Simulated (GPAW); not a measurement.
# Se K-edge XANES of PdSeO3 (C2/m), part 2 of 3

Aim: the near-edge shape at the Se K edge of PdSeO3 (C2/m), and what the core hole does to it.

GPAW 26.7.0; X-ray absorption from dipole matrix elements to empty bands, plane-wave PAW LDA.

So far. Step 2 (Ground state of the crystal): The mesh shows a gap of 0.58 eV, so the hole is first treated in a charged cell, without the excited electron. Step 3 (Spectrum without a core hole, Se atom 3): Main maxima below 30 eV (height): 4.0 eV (2.74), 11.6 eV (1.10) and 20.6 eV (0.74). A K edge sees empty p states on the absorber.

### Step 5. Spectrum with FCH, Se atom 3

The holes are 4.9 Å apart. In GPAW the data set carries the hole's charge, so charge=0 means a charged cell and charge=-1 a neutral one. The excited electron is left out and a uniform background balances the charge. After the field has converged, empty bands are computed with the density fixed and the dipole matrix elements are summed.

xas.py

```python
import numpy as np
from ase import Atoms
from ase.parallel import parprint, paropen
from gpaw import GPAW, PW, FermiDirac, Mixer, MixerDif, setup_paths
from gpaw.test import gen
setup_paths.insert(0, '.')
gen('Se', name='fch1s', xcname='LDA', corehole=(1, 0, 1), write_xml=True)
from gpaw.mpi import world
world.barrier()

atoms = Atoms('Pd2Se2O6',
    cell=[[3.47519524, -3.51633751, 0],
     [3.47519524, 3.51633751, 0],
     [-3.33719721, 0, 6.20642663]],
    scaled_positions=[[0, 0.5, 0],
     [0.5, 0, 0],
     [0.66597437, 0.66597437, 0.35287902],
     [0.33402563, 0.33402563, 0.64712098],
     [0.42956469, 0.04104452, 0.71353879],
     [0.60900899, 0.60900899, 0.86548311],
     [0.04104452, 0.42956469, 0.71353879],
     [0.39099101, 0.39099101, 0.13451689],
     [0.57043531, 0.95895548, 0.28646121],
     [0.95895548, 0.57043531, 0.28646121]],
    pbc=True)
atoms.calc = calc = GPAW(legacy_gpaw=True, mode=PW(500, force_complex_dtype=True), xc='LDA', setups={2: 'fch1s'},
    kpts={'size': (4, 4, 3), 'gamma': True}, occupations=FermiDirac(0.02),
    charge=0, mixer=Mixer(0.1, 5, 50), maxiter=150,
    convergence={'density': 0.0001, 'eigenstates': 1e-6}, txt='scf.txt')
energy = atoms.get_potential_energy() + calc.get_reference_energy()
ef = calc.get_fermi_level()
out = dict(energy=energy, fermi=ef, forces=atoms.get_forces().tolist())
parprint(f'all-electron energy {energy:.4f} eV, Fermi level {ef:.4f} eV')
ev = np.array([[calc.get_eigenvalues(k, s) for k in range(len(calc.get_ibz_k_points()))] for s in range(calc.get_number_of_spins())])
out['homo'], out['lumo'], out['counts'] = ev[ev < ef].max(), ev[ev > ef].min(), sorted(set((ev < ef).sum((0, 2)).tolist()))
out['filled'] = (ev[:, 0] < ef).sum(1).tolist()

from ase.units import Ha
from gpaw.xas import dipole_matrix_elements
nb = int(calc.get_number_of_electrons() / 2) + 103
top, nb = nb, nb + 8 + nb // 12
nscf = calc.fixed_density(kpts={'size': (4, 4, 3), 'gamma': True}, nbands=nb,
    convergence={'bands': top, 'eigenstates': 5e-3}, maxiter=60, txt='nscf.txt')
cell = atoms.cell.array
ops = [cell.T @ U.T @ np.linalg.inv(cell.T) for U in nscf.wfs.kd.symmetry.op_scc]
filled = [40]  # bands filled in the ground state, by spin
E = np.arange(-6, 34, 0.1)
fwhm = np.interp(E, [4, 25], [2.33, 3.5])
Y, X, zero, highest = 0, 0, 1e9, 1e9
for spin in range(nscf.get_number_of_spins()):
    wfs = nscf.wfs
    mine = wfs.bd.get_slice()  # this rank's bands
    A = dipole_matrix_elements(wfs.setups[2])
    eps = np.zeros((wfs.kd.nibzkpts, nb))
    d = np.zeros((3, A.shape[1], wfs.kd.nibzkpts, nb), complex)
    for kpt in wfs.kpt_u:
        if kpt.s == spin and 2 in kpt.P_ani:
            eps[kpt.k, mine] = kpt.eps_n * Ha
            d[:, :, kpt.k, mine] = (kpt.weight * wfs.nspins / 2) ** 0.5 * np.inner(A, kpt.P_ani[2])
    world.sum(eps)
    world.sum(d)
    T = np.einsum('amkn,bmkn->abkn', d, d.conj()).real
    T = sum(np.einsum('ai,ijkn,bj->abkn', R, T, R) for R in ops) / len(ops)
    empty = np.ones_like(eps, bool) & (np.arange(nb) >= filled[spin])
    zero, highest = min(zero, eps[empty].min()), min(highest, eps[:, top - 1].min())
    lines = [(eps, T, empty)] if spin == 0 else lines + [(eps, T, empty)]
for eps, T, empty in lines:
    f = np.einsum('aakn->akn', T).reshape(3, -1)
    x = eps.ravel() - zero
    w = np.interp(x, E, fwhm) / 2.35482
    g = np.exp(-0.5 * ((E[:, None] - x) / w) ** 2) / (w * (2 * np.pi) ** 0.5)
    Y = Y + (f * empty.ravel()) @ g.T
    X = X + (f * ~empty.ravel()) @ g.T
out.update(E=E.round(2).tolist(), xas=Y.tolist(), xes=X.tolist(), zero=zero, valid=highest - zero, nk=len(eps), nb=nb)
for i in range(0, len(E), 10):
    parprint(f'{E[i]:7.2f}', *(f'{v:10.3e}' for v in Y[:, i]))
import json
with paropen('out.json', 'w') as f:
    json.dump(out, f)
```

On the command line:

```bash
$ OMP_NUM_THREADS=1 mpirun -n 4 gpaw python xas.py
```

Numbers of over 12 decimals in the logs are rounded to 6 here.

Output:

```text
Input parameters:
  convergence: {density: 0.0001,
                eigenstates: 1e-06}
  kpts: {gamma: True,
         size: (4, 4, 3)}
  maxiter: 150
  mixer: {backend: pulay,
          beta: 0.1,
          method: separate,
          nmaxold: 5,
          weight: 50}
  mode: {ecut: 500.0,
         force_complex_dtype: True,
         name: pw}
  occupations: {fixmagmom: False,
                name: fermi-dirac,
                width: 0.02}
  setups: {2: fch1s}

Initialize ...

[... PAW data sets ...]

Reference energy: -405716.769335  # eV

Spin-paired calculation

[... convergence settings ...]
Symmetries present (total): 2
  [... symmetry matrices ...]

48 k-points: 4 x 4 x 3 Monkhorst-Pack grid + [1/8,1/8,0.000000]
17 k-points in the irreducible part of the Brillouin zone
       k-points in crystal coordinates                weights
   0:     0.00000000    0.00000000    0.00000000          1/48
   1:     0.00000000    0.00000000    0.33333333          2/48
   2:     0.25000000   -0.25000000    0.00000000          2/48
   3:     0.25000000   -0.25000000    0.33333333          4/48
   4:     0.25000000    0.00000000   -0.33333333          4/48
   5:     0.25000000    0.00000000    0.00000000          4/48
   6:     0.25000000    0.00000000    0.33333333          4/48
   7:     0.25000000    0.25000000   -0.33333333          2/48
   8:     0.25000000    0.25000000    0.00000000          2/48
   9:     0.25000000    0.25000000    0.33333333          2/48
          ...
  16:     0.50000000    0.50000000    0.33333333          2/48

Wave functions: Plane wave expansion
  Cutoff energy: 500.000 eV
  Number of coefficients (min, max): 3819, 3872
  Pulay-stress correction: 0.000000 eV/Ang^3 (de/decut=0.000000)
  Using FFTW library
  Wavefunction extrapolation:
    Improved wavefunction reuse through dual PAW basis

Occupation numbers: Fermi-Dirac:
  width: 0.0200  # eV

Eigensolver
   Davidson(niter=2)

Densities:
  Coarse grid: 27*27*40 grid
  Fine grid: 54*54*80 grid
  Total Charge: 1.000000

Density mixing:
  Method: separate
  Backend: pulay
  Linear mixing parameter: 0.1
  old densities: 5
  Width of damping distribution: 1.1
  Damping of long wavelength oscillations: 50

[... Hamiltonian set-up ...]
Number of atoms: 10
Number of atomic orbitals: 56
Number of bands in calculation: 52
Number of valence electrons: 80
Bands to converge: occupied

... initialized

Initializing position-dependent things.

Density initialized from atomic densities
Creating initial wave functions:
  52 bands from LCAO basis set

         O   O

       O   Se

                  Se  O

                Od  O

             Pd

Atomic positions and initial magnetic moments

Positions:
   0 Pd     1.737598    1.758169    0.000000    ( 0.0000,  0.0000,  0.0000)
   1 Pd     1.737598   -1.758169    0.000000    ( 0.0000,  0.0000,  0.0000)
   2 Se     3.451155    0.000000    2.190118    ( 0.0000,  0.0000,  0.0000)
   3 Se     0.162038   -0.000000    4.016309    ( 0.0000,  0.0000,  0.0000)
   4 O     -0.745761   -1.366168    4.428526    ( 0.0000,  0.0000,  0.0000)
   5 O      1.344562   -0.000000    5.371557    ( 0.0000,  0.0000,  0.0000)
   6 O     -0.745761    1.366168    4.428526    ( 0.0000,  0.0000,  0.0000)
   7 O      2.268631   -0.000000    0.834869    ( 0.0000,  0.0000,  0.0000)
   8 O      4.358954    1.366168    1.777900    ( 0.0000,  0.0000,  0.0000)
   9 O      4.358954   -1.366168    1.777900    ( 0.0000,  0.0000,  0.0000)

Unit cell:
           periodic     x           y           z      points  spacing
  1. axis:    yes    3.475195   -3.516338    0.000000    27     0.1710
  2. axis:    yes    3.475195    3.516338    0.000000    27     0.1710
  3. axis:    yes   -3.337197    0.000000    6.206427    40     0.1552

  Lengths:   4.943846   4.943846   7.046745
  Angles:  109.444600 109.444600  90.674316

Effective grid spacing dv^(1/3) = 0.1733

iter:   1   -92.123829
iter:   2   -73.536643   -0.25  -0.82
iter:   3   -71.483310   -1.31  -1.11
iter:   4   -69.139272   -1.25  -1.20
iter:   5   -68.797431   -2.07  -1.48
iter:   6   -68.639109   -2.11  -1.70
iter:   7   -68.620701   -2.91  -2.24
iter:   8   -68.617216c  -3.54  -2.46
iter:   9   -68.614373c  -3.78  -2.57
iter:  10   -68.614214c  -4.25  -2.94
iter:  11   -68.613985c  -4.72  -3.07
iter:  12   -68.613969c  -5.22  -3.28
iter:  13   -68.613943c  -5.82  -3.53
iter:  14   -68.613935c  -6.06c -3.71
iter:  15   -68.613934c  -6.67c -3.91
iter:  16   -68.613929c  -6.57c -4.03c

Converged after 16 iterations.

Dipole moment: (0.197523, -0.000000, -0.203977) |e|*Ang

Energy contributions relative to reference atoms: (reference = -405716.769335)

Kinetic:         -9.103431
Potential:      -14.490762
External:        +0.000000
XC:             -44.728377
Entropy (-ST):   -0.000039
Local:           -0.291340
SIC:             +0.000000
--------------------------
Free energy:    -68.613949
Extrapolated:   -68.613929

Showing only first 2 kpts
 Kpt  Band  Eigenvalues  Occupancy
  0    38      3.16368    2.00000
  0    39      3.61577    1.99752
  0    40      3.86548    0.00607
  0    41      5.40359    0.00000

  1    38      3.23777    2.00000
  1    39      3.60934    1.99820
  1    40      3.95153    0.00008
[...]
Fermi level: 3.74958

Gap: 0.250 eV
Transition (v -> c):
  (s=0, k=0, n=39, [0.00, 0.00, 0.00]) -> (s=0, k=0, n=40, [0.00, 0.00, 0.00])
No difference between direct/indirect transitions

Forces in eV/Ang:
  0 Pd    0.16583    0.38592   -0.27525
  1 Pd    0.16583   -0.38592   -0.27525
  2 Se    1.12631    0.00000   -0.35124
  3 Se   -0.12516    0.00000    0.03027
  4 O    -0.28237   -0.37039    0.52613
  5 O     0.37065    0.00000    0.46016
  6 O    -0.28237    0.37039    0.52613
  7 O    -0.76110    0.00000   -0.50983
  8 O    -0.18712    0.04470   -0.06768
  9 O    -0.18712   -0.04470   -0.06768
Scalar-relativistic atomic LDA calculation for Se (Selenium, Z=34)
Core hole in 1s state (1s occupation: 1.0)
600 radial gridpoints.
|------------------------------------------------|
|------------------------------------------------|
[... the atom generator's iteration count ...]

Energy contributions:
-------------------------
Kinetic:    +1992.176532
XC:           -74.936171
Potential:  -3877.301897
-------------------------
Total:      -1960.061536

state      eigenvalue         ekin         rmax
-----------------------------------------------
1s^1.0 :  -473.814066   594.491378        0.029
2s^2.0 :   -62.777713   119.273514        0.162
2p^6.0 :   -56.419235   117.661311        0.128
3s^2.0 :    -8.945456    28.579454        0.490
3p^6.0 :    -6.765340    26.386029        0.482
3d^10.0:    -2.900021    21.587394        0.429
4s^2.0 :    -1.105925     4.504829        1.414
4p^4.0 :    -0.649487     3.202895        1.619
-----------------------------------------------
(units: Bohr and Hartree)

Generating PAW setup
Kinetic energy of the core from tauc = 1992.701230
Cutoffs:
rc(s)=1.600
rc(p)=1.900
rc(d)=1.600
rc(vbar)=1.440
rc(comp)=1.600
rc(nct)=1.900

Kinetic energy of the core states: 1970.355293
Charge: 1.0
Core electrons: 27.0
Valence electrons: 6.0
Pseudo-core charge: 0.688517
Shape function alpha=3.906
Pseudo-electron charge 7.123653
state    eigenvalue         norm
--------------------------------
4s(2) :    -1.105925     1.147115
*s    :    -0.105925
4p(4) :    -0.649487     1.035227
*p    :     0.350513
*d    :     0.000000
--------------------------------

Diagonalizing with gridspacing h=0.050

state   all-electron     PAW
-------------------------------
4s:      -1.105925    -1.106630
4p:      -0.649487    -0.650084
*d:                   -0.134651
*f:                   -0.017877
-------------------------------
all-electron energy -405785.3833 eV, Fermi level 3.7496 eV
[...]
31.00  7.726e-08  4.840e-08  7.548e-08
  32.00  7.899e-08  4.809e-08  8.018e-08
  33.00  7.586e-08  4.961e-08  8.730e-08
```

It took 77 s on 4 MPI ranks of AMD EPYC 7R43, shared host; peak memory 0.36 GiB.

The Se K spectrum, Se atom 3, full core hole (charged cell) (energy from the lowest empty level; intensity scaled to a mean of 1 over the first 20 eV; polarised curves are means over the symmetry-equivalent atoms):

| E (eV) | isotropic | ε ∥ x | ε ∥ y | ε ∥ z |
| --- | --- | --- | --- | --- |
| -2.0 | 0.03 | 0.04 | 0.02 | 0.02 |
| -1.5 | 0.09 | 0.12 | 0.06 | 0.08 |
| -1.0 | 0.23 | 0.32 | 0.18 | 0.20 |
| -0.5 | 0.52 | 0.69 | 0.42 | 0.44 |
| 0.0 | 0.96 | 1.26 | 0.80 | 0.82 |
| 0.5 | 1.55 | 2.00 | 1.31 | 1.34 |
| 1.0 | 2.21 | 2.77 | 1.91 | 1.96 |
| 1.5 | 2.85 | 3.34 | 2.64 | 2.56 |
| 2.0 | 3.30 | 3.50 | 3.40 | 3.00 |
| 2.5 | 3.37 | 3.15 | 3.91 | 3.04 |
| 3.0 | 2.97 | 2.44 | 3.83 | 2.65 |
| 3.5 | 2.22 | 1.65 | 3.06 | 1.95 |
| 4.0 | 1.42 | 1.01 | 2.00 | 1.23 |
| 4.5 | 0.82 | 0.62 | 1.12 | 0.71 |
| 5.0 | 0.47 | 0.41 | 0.58 | 0.42 |
| 5.5 | 0.31 | 0.30 | 0.33 | 0.30 |
| 6.0 | 0.24 | 0.22 | 0.22 | 0.27 |
| 6.5 | 0.21 | 0.18 | 0.18 | 0.27 |
| 7.0 | 0.22 | 0.19 | 0.17 | 0.29 |
| 7.5 | 0.26 | 0.25 | 0.18 | 0.33 |
| 8.0 | 0.33 | 0.37 | 0.21 | 0.39 |
| 8.5 | 0.43 | 0.56 | 0.28 | 0.47 |
| 9.0 | 0.57 | 0.77 | 0.40 | 0.54 |
| 9.5 | 0.72 | 0.96 | 0.58 | 0.61 |
| 10.0 | 0.86 | 1.09 | 0.82 | 0.66 |
| 10.5 | 0.98 | 1.14 | 1.10 | 0.69 |
| 11.0 | 1.05 | 1.13 | 1.35 | 0.69 |
| 11.5 | 1.08 | 1.06 | 1.49 | 0.68 |
| 12.0 | 1.05 | 0.99 | 1.51 | 0.67 |
| 12.5 | 0.98 | 0.90 | 1.40 | 0.64 |
| 13.0 | 0.88 | 0.81 | 1.22 | 0.61 |
| 13.5 | 0.77 | 0.71 | 1.03 | 0.57 |
| 14.0 | 0.67 | 0.62 | 0.86 | 0.53 |
| 14.5 | 0.60 | 0.54 | 0.75 | 0.50 |
| 15.0 | 0.55 | 0.48 | 0.69 | 0.48 |
| 15.5 | 0.53 | 0.45 | 0.66 | 0.48 |
| 16.0 | 0.52 | 0.43 | 0.65 | 0.49 |
| 16.5 | 0.53 | 0.43 | 0.65 | 0.50 |
| 17.0 | 0.54 | 0.44 | 0.65 | 0.53 |
| 17.5 | 0.55 | 0.45 | 0.65 | 0.56 |
| 18.0 | 0.58 | 0.48 | 0.66 | 0.59 |
| 18.5 | 0.61 | 0.52 | 0.67 | 0.63 |
| 19.0 | 0.64 | 0.56 | 0.69 | 0.65 |
| 19.5 | 0.66 | 0.61 | 0.71 | 0.67 |
| 20.0 | 0.68 | 0.65 | 0.71 | 0.67 |
| 20.5 | 0.68 | 0.67 | 0.70 | 0.66 |
| 21.0 | 0.67 | 0.68 | 0.69 | 0.63 |
| 21.5 | 0.65 | 0.67 | 0.67 | 0.60 |
| 22.0 | 0.63 | 0.65 | 0.66 | 0.57 |
| 22.5 | 0.60 | 0.64 | 0.65 | 0.52 |
| 23.0 | 0.58 | 0.62 | 0.63 | 0.48 |
| 23.5 | 0.55 | 0.60 | 0.61 | 0.45 |
| 24.0 | 0.53 | 0.58 | 0.58 | 0.42 |
| 24.5 | 0.50 | 0.55 | 0.55 | 0.40 |
| 25.0 | 0.48 | 0.52 | 0.52 | 0.39 |
| 25.5 | 0.46 | 0.49 | 0.49 | 0.38 |
| 26.0 | 0.44 | 0.47 | 0.47 | 0.39 |
| 26.5 | 0.43 | 0.45 | 0.45 | 0.40 |
| 27.0 | 0.43 | 0.44 | 0.44 | 0.42 |
| 27.5 | 0.44 | 0.44 | 0.43 | 0.44 |
| 28.0 | 0.44 | 0.45 | 0.42 | 0.46 |
| 28.5 | 0.45 | 0.46 | 0.41 | 0.49 |
| 29.0 | 0.46 | 0.48 | 0.40 | 0.51 |
| 29.5 | 0.47 | 0.51 | 0.39 | 0.52 |
| 30.0 | 0.48 | 0.53 | 0.38 | 0.54 |
| 30.5 | 0.49 | 0.56 | 0.37 | 0.55 |
| 31.0 | 0.50 | 0.58 | 0.36 | 0.56 |
| 31.5 | 0.51 | 0.59 | 0.36 | 0.58 |
| 32.0 | 0.52 | 0.59 | 0.36 | 0.60 |

Main maxima below 30 eV (height): 2.4 eV (3.40), 11.6 eV (1.08) and 20.2 eV (0.68). 

### Step 6. Excitation energy, Se atom 3

With the excited electron kept in the cell the system stays neutral, and the energy difference is an excitation energy by itself. In a small cell that electron takes up a good share of the lowest empty band, or all of one, which shifts the value from the true onset.

Changed against the first core-hole run: core hole to XCH, with the smearing that suits a partly filled band.

scf.py

```python
import numpy as np
from ase import Atoms
from ase.parallel import parprint, paropen
from gpaw import GPAW, PW, FermiDirac, Mixer, MixerDif, setup_paths
from gpaw.test import gen
setup_paths.insert(0, '.')
gen('Se', name='fch1s', xcname='LDA', corehole=(1, 0, 1), write_xml=True)
from gpaw.mpi import world
world.barrier()

atoms = Atoms('Pd2Se2O6',
    cell=[[3.47519524, -3.51633751, 0],
     [3.47519524, 3.51633751, 0],
     [-3.33719721, 0, 6.20642663]],
    scaled_positions=[[0, 0.5, 0],
     [0.5, 0, 0],
     [0.66597437, 0.66597437, 0.35287902],
     [0.33402563, 0.33402563, 0.64712098],
     [0.42956469, 0.04104452, 0.71353879],
     [0.60900899, 0.60900899, 0.86548311],
     [0.04104452, 0.42956469, 0.71353879],
     [0.39099101, 0.39099101, 0.13451689],
     [0.57043531, 0.95895548, 0.28646121],
     [0.95895548, 0.57043531, 0.28646121]],
    pbc=True)
atoms.calc = calc = GPAW(legacy_gpaw=True, mode=PW(500, force_complex_dtype=True), xc='LDA', setups={2: 'fch1s'},
    kpts={'size': (4, 4, 3), 'gamma': True}, occupations=FermiDirac(0.04),
    charge=-1, mixer=Mixer(0.1, 5, 50), maxiter=150,
    convergence={'density': 0.0001, 'eigenstates': 1e-6}, txt='scf.txt')
energy = atoms.get_potential_energy() + calc.get_reference_energy()
ef = calc.get_fermi_level()
out = dict(energy=energy, fermi=ef, forces=atoms.get_forces().tolist())
parprint(f'all-electron energy {energy:.4f} eV, Fermi level {ef:.4f} eV')
ev = np.array([[calc.get_eigenvalues(k, s) for k in range(len(calc.get_ibz_k_points()))] for s in range(calc.get_number_of_spins())])
out['homo'], out['lumo'], out['counts'] = ev[ev < ef].max(), ev[ev > ef].min(), sorted(set((ev < ef).sum((0, 2)).tolist()))
out['filled'] = (ev[:, 0] < ef).sum(1).tolist()
import json
with paropen('out.json', 'w') as f:
    json.dump(out, f)
```

On the command line:

```bash
$ OMP_NUM_THREADS=1 mpirun -n 4 gpaw python scf.py
```

Output:

```text
Input parameters:
  charge: -1
  convergence: {density: 0.0001,
                eigenstates: 1e-06}
  kpts: {gamma: True,
         size: (4, 4, 3)}
  maxiter: 150
  mixer: {backend: pulay,
          beta: 0.1,
          method: separate,
          nmaxold: 5,
          weight: 50}
  mode: {ecut: 500.0,
         force_complex_dtype: True,
         name: pw}
  occupations: {fixmagmom: False,
[...]
4s(2) :    -1.105925     1.147115
*s    :    -0.105925
4p(4) :    -0.649487     1.035227
*p    :     0.350513
*d    :     0.000000
--------------------------------

Diagonalizing with gridspacing h=0.050

state   all-electron     PAW
-------------------------------
4s:      -1.105925    -1.106630
4p:      -0.649487    -0.650084
*d:                   -0.134651
*f:                   -0.017877
-------------------------------
all-electron energy -405780.9551 eV, Fermi level 4.7970 eV
[key lines of the parts left out:]
Converged after 17 iterations.
Dipole moment: (0.127492, -0.000000, -0.177286) |e|*Ang
Free energy:    -64.192985
Fermi level: 4.79700
```

The job ended after 29 s (4 MPI ranks; peak memory 0.26 GiB; 1.9 min of CPU time).

(Continued in part 3 of 3.)

[Banner, clock and machine lines of the logs are left out without a mark of their own.]

[Logs are printed without paths, hosts, clocks, repeated set-up lines and the standing remarks that a program may print on its own settings, such as how far it seeks lower states.]

[Hosts, paths, dates, database ids (printed as entryN), source tags and the programs' standing remarks are cut or masked in the printed files.]

[Lists of maxima count a maximum above −3 eV only where it reaches 4 % of the highest in the window and stands out from its surroundings by 2 % of it (1.5 % where it reaches 55 %); shoulders and weaker maxima are passed over, and of the rest the first, up to two pre-edge ones and the few strongest are named.]
